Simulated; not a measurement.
# CsH (Fm-3m): heat capacity C_V against temperature, fitted and tested on a withheld row

The database entry behind the starting cell differs from later determinations by our own check (0.1 to 0.3 % short, probably kX units), so it need not match the best structure at ambient conditions.

System: CsH (Fm-3m), 1 Cs and 1 H in the cell. Cell as run: a = 4.421, b = 4.421, c = 4.421 Å, angles 60.0, 60.0, 60.0°, 2 atoms. From the study “CsH (Fm-3m): from the cell to its phonons”.

Method: DFT PBEsol, scalar-relativistic, plane waves, PAW. Settings shared by all rows: cutoff 420 eV, 8×8×8 k-mesh, 4×4×4 q-mesh, fixed occupations. Without the field, the optical modes at Γ form one degenerate level at 402 cm⁻¹. With the macroscopic field of the longitudinal modes the top of the zone-centre spectrum lies at 689 cm⁻¹, against 402 cm⁻¹ without it. Spin-orbit coupling is left out, which can matter for the heavy elements here. These are harmonic frequencies at zero temperature: anharmonic shifts, linewidths and thermal expansion are left out.

Harmonic thermodynamic functions per atom, from the density of states. Interpolated from a 4×4×4 q mesh.

Computed values, one withheld:

```csv
temperature (K),heat capacity C_V (J/mol-atom/K)
0,0.00
50,10.87
100,12.55
200,16.84
300,20.05
400,21.82
500,22.81
600,23.41
700,23.79
800,?
900,24.23
1000,24.36
```

**Question.** Fit the rows given and predict the heat capacity C_V at temperature = 800 K.

**Law.** At high temperature the harmonic heat capacity approaches 3R as C_V = 3R (1 − Θ²/20T² + b/T⁴), a parabola in 1/T², with Θ the second-moment Debye temperature. Only rows above 0.85 × 3R are used. In symbols, C_V = c0 + c1 w + c2 w², w = 10⁴/T², with heat capacity C_V in J/mol-atom/K.

**Fit.** Least squares on 6 rows gives c0 = 24.9354, c1 = -59.0207 and c2 = 146.829.

```csv
temperature (K),w,computed,fit,computed − fit
400,0.0625,21.82,21.820,0.000
500,0.04,22.81,22.809,0.001
600,0.027778,23.41,23.409,0.001
700,0.020408,23.79,23.792,-0.002
900,0.012346,24.23,24.229,0.001
1000,0.01,24.36,24.360,0.000
```

The intercept, 24.94, stands against 3R = 24.94 J/(mol K). From the linear term, Θ = √(−20 × 10⁴ c1 / c0) = 688 K.

**Prediction.** At temperature = 800 K, w = 0.015625, so the law predicts 24.049 J/mol-atom/K. The computed value is 24.05 J/mol-atom/K, within one unit of its last digit of the prediction. The row lies between fitted rows, so this is an interpolation. The miss is of the size of the rounding of the printed values.

Cost of the run (DFPT phonons, PBEsol, CsH, 2 atoms, k-mesh 8×8×8, cutoff 420 eV, q-mesh 4×4×4): 46 s of wall time on 4 threads of Intel Xeon Platinum 8488C (Sapphire Rapids), shared host.

[Logs are printed without paths, hosts, clocks, repeated set-up lines and the standing remarks that a program may print on its own settings, such as how far it seeks lower states.]

[Hosts, paths, dates, database ids (printed as entryN), source tags and the programs' standing remarks are cut or masked in the printed files.]
